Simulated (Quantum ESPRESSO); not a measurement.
## KCoF3: energy over the lowest, no spin polarisation against volume, fitted and tested on a withheld row

System: KCoF3, 1 K, 1 Co and 3 F in the cell, space group Pm-3m. From the study “How volume moves the moments of KCoF3”.

Method: PBE with U = 3.5 eV on Co d; plane waves with GBRV 1.5 PBE potentials (Quantum ESPRESSO 7.5). Settings shared by all rows: cutoff 544.23 eV, fermi-dirac occupations, smearing width 0.05 eV. Degenerate orbitals of a corrected shell are partly filled. Whether a state of lower symmetry lies under this one was not tested; under a U it often does.

Results; the value marked ? is withheld:

```
volume (factor)  energy over the lowest, no spin polarisation (meV an atom)
           0.92                                                      356.30
           0.96                                                      349.96
              1                                                      355.20
           1.04                                                           ?
           1.08                                                      391.25
```

Q: Choose a law, fit it, and give the withheld energy over the lowest, no spin polarisation (volume = 1.04 factor).

**Law.** Energy against volume follows the Birch–Murnaghan form, which is a polynomial in the Eulerian strain: second order (which fixes B′ at 4), a parabola in t = (V/1)^(−2/3) − 1. In symbols, E = c0 + c1 t + c2 t², with energy over the lowest, no spin polarisation in meV an atom.

**Fit.** Least squares on 4 rows gives c0 = 355.138, c1 = -375.959 and c2 = 6924.39.

```
volume (factor)          t  computed      fit  computed − fit
           0.92   0.057162    356.30  356.273           0.027
           0.96   0.027588    349.96  350.036          -0.076
              1          0    355.20  355.138           0.062
           1.08  -0.050013    391.25  391.261          -0.011
```

The slope vanishes at t = 0.02715, so the minimum lies at V = 1 × (1 + t)^(−3/2) = 0.9606. That is the minimum of this magnetic state alone.

**Prediction.** At volume = 1.04 factor, t = -0.025808, so the law predicts 369.453 meV an atom. The computed value is 369.67 meV an atom, 0.217 above the prediction. The row lies between fitted rows, so this is an interpolation.

Measured cost of this study's runs, whether or not they are used above (Quantum ESPRESSO's pw.x, SCF, KCoF3, cutoff 544.2 eV), all on 2 MPI ranks of AMD EPYC 9R45 (Zen 5), shared host:

| level | atoms | k-mesh | runs | wall time |
| --- | --- | --- | --- | --- |
| PBE+U, spin-polarised | 5 | 6×6×6 | 5 | 14 to 16 s each |
| PBE+U, spin-polarised | 10 | 6×6×3 | 5 | 83 to 93 s each |
| PBE+U | 5 | 6×6×6 | 5 | 7.7 to 9.3 s each |

[Logs and program files are shortened in this print: banners, set-up blocks, solver, clock and traceback lines can be left out without a mark of their own.]

[Logs are printed without paths, hosts, clocks, repeated set-up lines and the standing remarks that a program may print on its own settings, such as how far it seeks lower states.]

[Hosts, paths, dates, database ids (printed as entryN), source tags and the programs' standing remarks are cut or masked in the printed files.]

[Where a cell is said to come from a database of computed structures, the database is the Materials Project.]
